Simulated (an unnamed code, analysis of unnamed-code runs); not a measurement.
# Spin states of V_La in La2O3 (P-3m1)

Aim: which arrangement of moments on the neighbours of V_La in La2O3 (P-3m1) lies lowest at charge 0? Model: a cell of 90 host atoms with 1 La taken out, one relaxed structure.

Calculated with the unnamed code; plane-wave PAW DFT, PBE; single point of a defect supercell from a chosen pattern of moments, total moment held; PAW set soft_1.

### Step 1. Set-up

The cell holds 89 atoms: 35 La and 54 O. Its edges and angles: a = 11.822 Å, b = 11.822 Å, c = 12.376 Å, α = 90.0°, β = 90.0°, γ = 120.0°. It derives from La2O3 (space group P-3m1). Nearest the centre at fractional (0.556, 0.444, 0.376): O43 at 2.52 Å, O34 at 2.52 Å, O73 at 2.52 Å, O49 at 3.06 Å, O89 at 3.06 Å, O79 at 3.07 Å, O42 at 3.45 Å, O47 at 3.66 Å.

The cell's shortest repeat is 11.8 Å.

### Step 2. The first start

Dangling bonds can carry their moments parallel or opposed, and an SCF tends to stay where it starts, so several patterns are tried without symmetry.

Starting moments of +1, −1 or 0 μB sit on O43, O34, O73 and O49; their sum is held.

File signs.q0_M3.pbe.0/input.yaml:

```yaml
crystal:
  lattice:
    - [11.82171805, -9.0e-08, 0.0]
    - [-5.91085895, 10.23790819, 0.0]
    - [0.0, 0.0, 12.37571901]
  atoms:
    - { symbol: La, position: [0.22663756378, 0.115144593, 0.37563744415] }
    - { symbol: La, position: [0.10932748244, 0.22128543631, 0.12188938436] }
    - { symbol: O, position: [0.21926910897, 0.10977538389, 0.17620286419] }
    - { symbol: O, position: [0.11051073393, 0.22187311947, 0.32155920765] }
[... 6 atom lines left out ...]
    - { symbol: La, position: [0.22661380001, 0.44472520655, 0.37564326495] }
[... 1 atom line left out ...]
    - { symbol: O, position: [0.21927293099, 0.44274248848, 0.1762173478] }
[... 16 atom lines left out ...]
    - { symbol: O, position: [-0.00153310185, 0.66585729754, 0.50247943114] }
    - { symbol: La, position: [0.55586838928, 0.1151615007, 0.37563553222] }
    - { symbol: La, position: [0.44176790149, 0.21623567897, 0.12806346187] }
    - { symbol: O, position: [0.55784460267, 0.10979727363, 0.17618276635] }
    - { symbol: O, position: [0.43853557622, 0.20973633745, 0.3157522611], spin: 1.0 }
[... 2 atom lines left out ...]
    - { symbol: La, position: [0.44549514672, 0.22362615116, 0.62235389385] }
[... 2 atom lines left out ...]
    - { symbol: O, position: [0.33474101768, 0.00213216709, 0.50250590111] }
    - { symbol: La, position: [0.44176226494, 0.55883528533, 0.1281052471] }
    - { symbol: O, position: [0.55598772144, 0.4446546536, 0.09747075904] }
    - { symbol: O, position: [0.43852038998, 0.56209605456, 0.31580213747], spin: -1.0 }
    - { symbol: O, position: [0.30464474767, 0.3189164847, -0.00732458162] }
[... 1 atom line left out ...]
    - { symbol: La, position: [0.4454993531, 0.55512366202, 0.62234844076] }
    - { symbol: O, position: [0.55599144247, 0.44462677007, 0.67191934139] }
[... 1 atom line left out ...]
    - { symbol: O, position: [0.30479315967, 0.3190240148, 0.5107722883], spin: 0.0 }
    - { symbol: La, position: [0.55587461244, 0.77401950965, 0.37563927621] }
[... 1 atom line left out ...]
    - { symbol: O, position: [0.55784875428, 0.78134141419, 0.17620554849] }
[... 6 atom lines left out ...]
    - { symbol: O, position: [0.33472883103, 0.66589839359, 0.50248790719] }
[... 3 atom lines left out ...]
    - { symbol: O, position: [0.7787141009, 0.22189133381, 0.32154742618] }
[... 6 atom lines left out ...]
    - { symbol: La, position: [0.88545643938, 0.44474456795, 0.3756467675] }
    - { symbol: La, position: [0.78441162344, 0.55884566168, 0.1280692386] }
    - { symbol: O, position: [0.89082139931, 0.44276192938, 0.17620098031] }
    - { symbol: O, position: [0.79090404138, 0.56208664508, 0.3157666492], spin: 1.0 }
    - { symbol: O, position: [0.68165755365, 0.31897171845, -0.00734191796] }
[... 1 atom line left out ...]
    - { symbol: La, position: [0.77699517952, 0.5551189721, 0.6223601061] }
[... 2 atom lines left out ...]
    - { symbol: O, position: [0.6815744413, 0.31900306449, 0.51077333785] }
    - { symbol: La, position: [0.88549519586, 0.77399485911, 0.37563796534] }
[... 1 atom line left out ...]
    - { symbol: O, position: [0.89085286202, 0.78134324963, 0.17619968668] }
    - { symbol: O, position: [0.77873091514, 0.89009106579, 0.32155869335] }
    - { symbol: O, position: [0.68168502489, 0.69594484179, -0.0073458841] }
[... 4 atom lines left out ...]
    - { symbol: O, position: [0.68158283567, 0.69581448117, 0.51078541243] }
  host:
    repeats: [3, 3, 2]
    atoms:
      - { symbol: La, position: [0.66666667, 0.33333333, 0.75262921] }
      - { symbol: La, position: [0.33333333, 0.66666667, 0.24737079] }
      - { symbol: O, position: [0.66666667, 0.33333333, 0.35468773] }
      - { symbol: O, position: [0.33333333, 0.66666667, 0.64531227] }
      - { symbol: O, position: [0.0, 0.0, 0.0] }
  symmetry: { detect: false }
basis:
  ecutwfc: 420
  xc_grid: 2
hamiltonian:
  xc: pbe
  pseudopotentials: { kind: paw, paw: { folder: soft_1 } }
kpoints:
  mp_grid: { grid: [1, 1, 1] }
magnetization:
  spin_polarized: true
  initial_magnetization: 1
  spin_locking: { lock_magnetization: hard }
scf:
  occupations: { method: fermi_dirac, width: 0.01 }
  max_iter: 80
  lower_state_search: "off"
output:
  forces: true
```

Launch:

```
> dft run input.yaml --threads 4 --pin off --max-ram 11304MiB --backend cpu --events-out ev --progress --plain --runs-dir out
```

Numbers of over 12 decimals in the logs are rounded to 6 here.

The log of the run:

```text
[... repeated set-up lines and file paths are left out, and long positions are rounded to six places ...]
Engine: dft, aarch64-unknown-linux-gnu
Pseudopotentials: kind: paw
Pseudopotential: La, paw, valence charge 11, recommended cutoff 420 eV (normal), soft_1/La.paw
Pseudopotential: O, paw, valence charge 6, recommended cutoff 420 eV (normal), soft_1/O.paw
Functional definition: PBE
  parameter kappa = 0.804
  parameter beta = 0.066725
  exchange = pbe_x(kappa = kappa, mu = beta*pi^2/3)
  correlation = pbe_c(beta = beta)
Crystal: 89 atoms, lattice volume = 1497.829 Å³
Basis set: ecut = 420 eV, 29333 PW (Γ), exchange–correlation on 160×160×180 points (8 copies of the dense FFT grid, shifted against one another)
Bands: 444, of which v1, the nominal top of the filled ones, is band 355 counted from 1 (354 counted from 0)
Symmetry: 1 space group operations
k-points: 1
Non-local potential: La, projectors of the file, l = 0: 3, l = 1: 2, l = 2: 2, l = 3: 3
Non-local potential: O, projectors of the file, l = 0: 2, l = 1: 2, l = 2: 1
PAW form: soft (Blöchl's): semilocal exchange-correlation on the pseudo side does not see the compensation charge
PAW one-centre angular grid: La, 590 points (default); XC on 64 Gauss nodes
PAW one-centre angular grid: O, 110 points (default); XC on 64 Gauss nodes
Initial density: superposition of atomic densities (chi_scale 0.1, normalization cell, long waves kept (reshape's long-wave potential 0.14 eV rms))
Starting moments: Σ|m| = 3 μB on 3 of 89 sites
Initial wavefunctions: pseudopotential atomic-orbital guess
Functional: x = pbe(κ = 0.804, μ = 0.219515), c = pbe(β = 0.066725)
SCF iter   1: F=—  HF=-249572.133812 eV  |F-HF|=—  |Δ(HF+E_count)|=         —  Δρ=3.41e-2 (↑3.31e-2 ↓3.41e-2)  dr2=7.56e1  dr2_m=9.23e-1  M=1.000 μB ∫|m|=2.415 μB  β_m=0.30  ethr=3.10e-3  ⟨swp⟩=6.0  Hψ=3649  notcnv=0  defer=19
preconditioner: auto → Resta (q_TF=auto, 2.409 Å⁻¹)  ε∞=5.5  [insulator: Δε(μ)=0.098 eV  Ē_g=11.478 eV  σ=0.010 eV  W_gap=0.99  n_scr=362 (ndim 8)  ℏωp=24.3 eV  f_vac=0.004  D(μ)=2.21/eV (n_scr^D=2)  ε∞_Penn≈5.5]
spin=Collinear: Resta preconditioning applied to the charge; magnetization (m = ρ↑ − ρ↓) channel mixes plain (no charge-response kernel on spin).
SCF iter   2: F=—  HF=-249563.127579 eV  |F-HF|=—  |Δ(HF+E_count)|=    9.01e0  Δρ=2.08e-2 (↑1.80e-2 ↓2.08e-2)  dr2=2.38e1  dr2_m=1.26e0  M=1.000 μB ∫|m|=1.777 μB  β_m=0.30  ethr=3.10e-3  ⟨swp⟩=5.0  Hψ=1687  notcnv=0  defer=154
SCF iter   3: F=—  HF=-249562.985320 eV  |F-HF|=—  |Δ(HF+E_count)|=   1.42e-1  Δρ=1.42e-2 (↑1.33e-2 ↓1.42e-2)  dr2=1.65e1  dr2_m=3.51e-1  M=1.000 μB ∫|m|=2.360 μB  β_m=0.30  ethr=3.10e-3  ⟨swp⟩=4.0  Hψ=782  notcnv=0  defer=154
SCF iter   4: F=—  HF=-249562.504832 eV  |F-HF|=—  |Δ(HF+E_count)|=   4.80e-1  Δρ=1.09e-2 (↑1.04e-2 ↓1.09e-2)  dr2=7.09e0  dr2_m=5.40e-1  M=1.000 μB ∫|m|=1.577 μB  β_m=0.30  ethr=2.33e-3  ⟨swp⟩=10.5  Hψ=1631  notcnv=0  defer=158
SCF iter   5: F=—  HF=-249562.115700 eV  |F-HF|=—  |Δ(HF+E_count)|=   3.89e-1  Δρ=9.12e-3 (↑7.62e-3 ↓9.12e-3)  dr2=4.78e0  dr2_m=3.18e-1  M=1.000 μB ∫|m|=1.567 μB  β_m=0.30  ethr=1.00e-3  ⟨swp⟩=8.0  Hψ=1697  notcnv=0  defer=160
SCF iter   6: F=—  HF=-249562.013136 eV  |F-HF|=—  |Δ(HF+E_count)|=   1.03e-1  Δρ=5.71e-3 (↑5.70e-3 ↓5.71e-3)  dr2=1.59e0  dr2_m=1.86e-1  M=1.000 μB ∫|m|=1.617 μB  β_m=0.30  ethr=6.74e-4  ⟨swp⟩=4.0  Hψ=1060  notcnv=0  defer=154
SCF iter   7: F=—  HF=-249562.125075 eV  |F-HF|=—  |Δ(HF+E_count)|=   1.12e-1  Δρ=5.82e-3 (↑5.07e-3 ↓5.82e-3)  dr2=1.84e0  dr2_m=1.23e-1  M=1.000 μB ∫|m|=1.548 μB  β_m=0.30  ethr=2.24e-4  ⟨swp⟩=5.0  Hψ=770  notcnv=0  defer=156
SCF iter   8: F=—  HF=-249562.259205 eV  |F-HF|=—  |Δ(HF+E_count)|=   1.34e-1  Δρ=3.88e-3 (↑3.61e-3 ↓3.88e-3)  dr2=7.14e-1  dr2_m=7.64e-2  M=1.000 μB ∫|m|=1.486 μB  β_m=0.30  ethr=2.24e-4  ⟨swp⟩=3.0  Hψ=774  notcnv=0  defer=154
Mixer restart at iter 8: flushing history
[...]
SCF iter  37: F=—  HF=-249562.606741 eV  |F-HF|=—  |Δ(HF+E_count)|=   6.76e-8  Δρ=3.55e-6 (↑2.90e-6 ↓3.55e-6)  dr2=8.63e-7  dr2_m=7.13e-8  M=1.000 μB ∫|m|=2.768 μB  β_m=0.48  ethr=3.10e-10  ⟨swp⟩=2.0  Hψ=866  notcnv=0  defer=154
SCF iter  38: F=—  HF=-249562.606741 eV  |F-HF|=—  |Δ(HF+E_count)|=   9.55e-9  Δρ=2.31e-6 (↑1.73e-6 ↓2.31e-6)  dr2=4.02e-7  dr2_m=1.71e-8  M=1.000 μB ∫|m|=2.767 μB  β_m=0.43  ethr=1.22e-10  ⟨swp⟩=2.0  Hψ=1020  notcnv=0  defer=154
SCF iter  39: F=—  HF=-249562.606741 eV  |F-HF|=—  |Δ(HF+E_count)|=   1.01e-8  Δρ=2.26e-6 (↑2.26e-6 ↓1.61e-6)  dr2=1.68e-7  dr2_m=2.98e-8  M=1.000 μB ∫|m|=2.767 μB  β_m=0.61  ethr=5.66e-11  ⟨swp⟩=2.0  Hψ=837  notcnv=0  defer=154
SCF iter  40: F=—  HF=-249562.606741 eV  |F-HF|=—  |Δ(HF+E_count)|=   1.65e-8  Δρ=2.98e-6 (↑2.98e-6 ↓1.32e-6)  dr2=2.44e-7  dr2_m=3.60e-8  M=1.000 μB ∫|m|=2.767 μB  β_m=0.61  ethr=1.41e-11  ⟨swp⟩=4.0  Hψ=2246  notcnv=0
iter 41 did not close the SCF: its close was put off for a magnetic moment that had not settled (scf_convergence_deferred on its scf_iter line)
SCF iter  41: F=-249562.606741 eV  HF=-249562.606741 eV  |F-HF|=5.57e-8  |Δ(HF+E_count)|=   2.59e-9  Δρ=9.75e-7 (↑6.53e-7 ↓9.75e-7)  dr2=6.64e-8  dr2_m=2.08e-9  M=1.000 μB ∫|m|=2.767 μB  β_m=0.50  ethr=1.41e-11  ⟨swp⟩=2.0  Hψ=2447  notcnv=0
iter 42 did not close the SCF: its close was put off for a magnetic moment that had not settled (scf_convergence_deferred on its scf_iter line)
SCF iter  42: F=-249562.606741 eV  HF=-249562.606741 eV  |F-HF|=3.80e-8  |Δ(HF+E_count)|=  2.62e-10  Δρ=9.00e-7 (↑7.62e-7 ↓9.00e-7)  dr2=4.65e-8  dr2_m=2.48e-9  M=1.000 μB ∫|m|=2.767 μB  β_m=0.40  ethr=9.36e-12  ⟨swp⟩=2.0  Hψ=1984  notcnv=0
SCF iter  43: F=-249562.606741 eV  HF=-249562.606741 eV  |F-HF|=1.24e-8  |Δ(HF+E_count)|=   1.78e-9  Δρ=4.98e-7 (↑2.27e-7 ↓4.98e-7)  dr2=1.65e-8  dr2_m=1.02e-9  M=1.000 μB ∫|m|=2.767 μB  ethr=6.56e-12  ⟨swp⟩=2.0  Hψ=1868  notcnv=0
SCF 1 converged in 43 iterations: F = -249562.606741 eV  dr2 = 1.65e-8
[...]
SCF converged after 43 iterations
Stability checked in part: among states of this total moment the steps that led to this state did not find it unstable. No probe was made; neither looks for a lower state of another moment (fixed_total_moment; see scf.lower_state_search)
Magnetization: 1.0000 μB (355.0000 up, 354.0000 down)
Absolute magnetization: 2.7987 μB (∫|ρ↑−ρ↓|, with the PAW one-centre terms)
Spin contamination: 0.9884 ħ² per cell (⟨S²⟩ above its minimum at these occupations)
Per-site moments (μB) at R_I (Å): [(-0.0013831, 0.947274), (0.00194128, 0.972114), (0.013921, 0.968106), [... 86 left out ...]
Free energy (F): -249562.606741 eV
Harris-Foulkes:  -249562.606741 eV  (|F-HF|=1.24e-8)
Internal energy: -249562.605307 eV  (E = F + TS)
E sigma→0 (E₀):  -249562.606024 eV
Entropy (-TS):   -0.001434 eV (-0.016 meV/atom)
Fermi energy:    9.021598 (↑ 9.014872, ↓ 9.024964) eV
--- Per-component energies (eV) ---
  E_band       = -565.349094
  E_kinetic    = 15653.575793
  E_local      = -28853.501641  (includes V_loc(G=0)·N_el)
  E_nonlocal   = 5876.709588
  E_hartree    = 10861.581661
  E_xc         = -8924.108061
  E_vxc        = -10081.263085  (∫ρ·V_xc dr)
  E_paw        = -198358.726083  (= ΣΔE_a)
  E_vpaw       = -4884.071388  (= ΣTr[D̂ρ^β])
  E_aug_tail   = 0.040705  (compensation charges beyond the density's cutoff)
  E_ewald      = -45818.177269
  E_smearing   = -0.001434  (= −TS)
  E_closure    = -0.000000  (closes the sum)
  Σ components = -249562.606741   (vs F -249562.606741, Δ=0.00e0)
--- Forces (eV/Å), atoms counted from 1 ---
  atom   1  La    -0.00626502    -0.01838216     0.00576360
  atom   2  La    -0.01724331    -0.00668685    -0.00430080
  [... 31 atoms left out ...]
  atom  34  O      0.00009611     0.00636666     0.00220833
  [... 2 atoms left out ...]
  atom  37  La    -0.00057460    -0.01092871     0.00513734
  [... 4 atoms left out ...]
  atom  42  O      0.00059918     0.00837895    -0.01680019
  atom  43  O      0.00448501    -0.00561612     0.00145724
  [... 2 atoms left out ...]
  atom  46  La    -0.01362140     0.00121906     0.00263872
  atom  47  O      0.00020359     0.00231510     0.00306141
  [... 1 atom left out ...]
  atom  49  O      0.00400827    -0.00084496    -0.00109841
  [... 23 atoms left out ...]
  atom  73  O     -0.00468018    -0.00560639     0.00205330
  [... 5 atoms left out ...]
  atom  79  O     -0.00399538    -0.00026413    -0.00071108
  [... 9 atoms left out ...]
  atom  89  O      0.00010821    -0.01555273    -0.00946312
  max |Σ_I F_I| component: 3.07e-5 eV/Å
```

It took 2.3 min on 4 threads of Arm Neoverse V1, shared host; peak memory 4 GiB; 9.2 min of CPU time.

### Step 3. All starts

The runs differ in the starting moments and the total held.

| functional | start | total (μB) | E = F + TS over the lowest (eV) | O43 | O34 | O73 | O49 | ∫\|m\| (μB) |
| --- | --- | --- | --- | --- | --- | --- | --- | --- |
| PBE | -1 1 1 0 | 1 | 0.019 | 0.00 | 0.03 | 0.00 | 0.21 | 2.80 |
| PBE | 1 1 0 -1 | 1 | 0.019 | 0.00 | 0.00 | 0.03 | -0.21 | 2.80 |
| PBE | 1 0 0 0 | 1 | 0.019 | 0.03 | 0.00 | 0.00 | 0.21 | 2.80 |
| PBE | 1 1 1 0 | 3 | 0.000 | 0.04 | 0.04 | 0.04 | 0.21 | 3.44 |
| PBE | 0 0 1 0 | 1 | 0.019 | 0.00 | 0.00 | 0.03 | -0.21 | 2.80 |
| PBE | 1 1 0 1 | 3 | 0.000 | 0.04 | 0.04 | 0.04 | 0.21 | 3.44 |

### Step 4. Outcome

| Item | Value |
| --- | --- |
| lowest total moment (PBE) | 3 μB |
| next total moment (PBE) | 1 μB, 0.019 eV higher |

Under PBE the 6 starts end in 2 distinct energies; a total of 3 μB lies lowest, 0.019 eV under 1 μB. In the lowest state the spheres of these neighbours hold 0.33 of the 3 μB, so most of the spin lies outside them or farther off. All runs stand on the structure relaxed at a total moment of 3 μB, which favours that state; relaxing each could change the order of states within some tenths of an eV. What this leaves open: sampling at the zone centre alone can move energies of charged and open-shell states by tenths of an eV or more in cells of this size; PBE makes the gap too small and tends to spread out bound carriers; spin–orbit coupling, which can matter with heavy atoms, is left out.

[Logs are printed without paths, hosts, clocks, repeated set-up lines and the standing remarks that a program may print on its own settings, such as how far it seeks lower states.]

[Hosts, paths, dates, database ids (printed as entryN), source tags and the programs' standing remarks are cut or masked in the printed files.]

[For some hosts the program warned that the k-mesh of the response run may be too coarse for force constants and the static dielectric constant; such warnings are not shown here.]
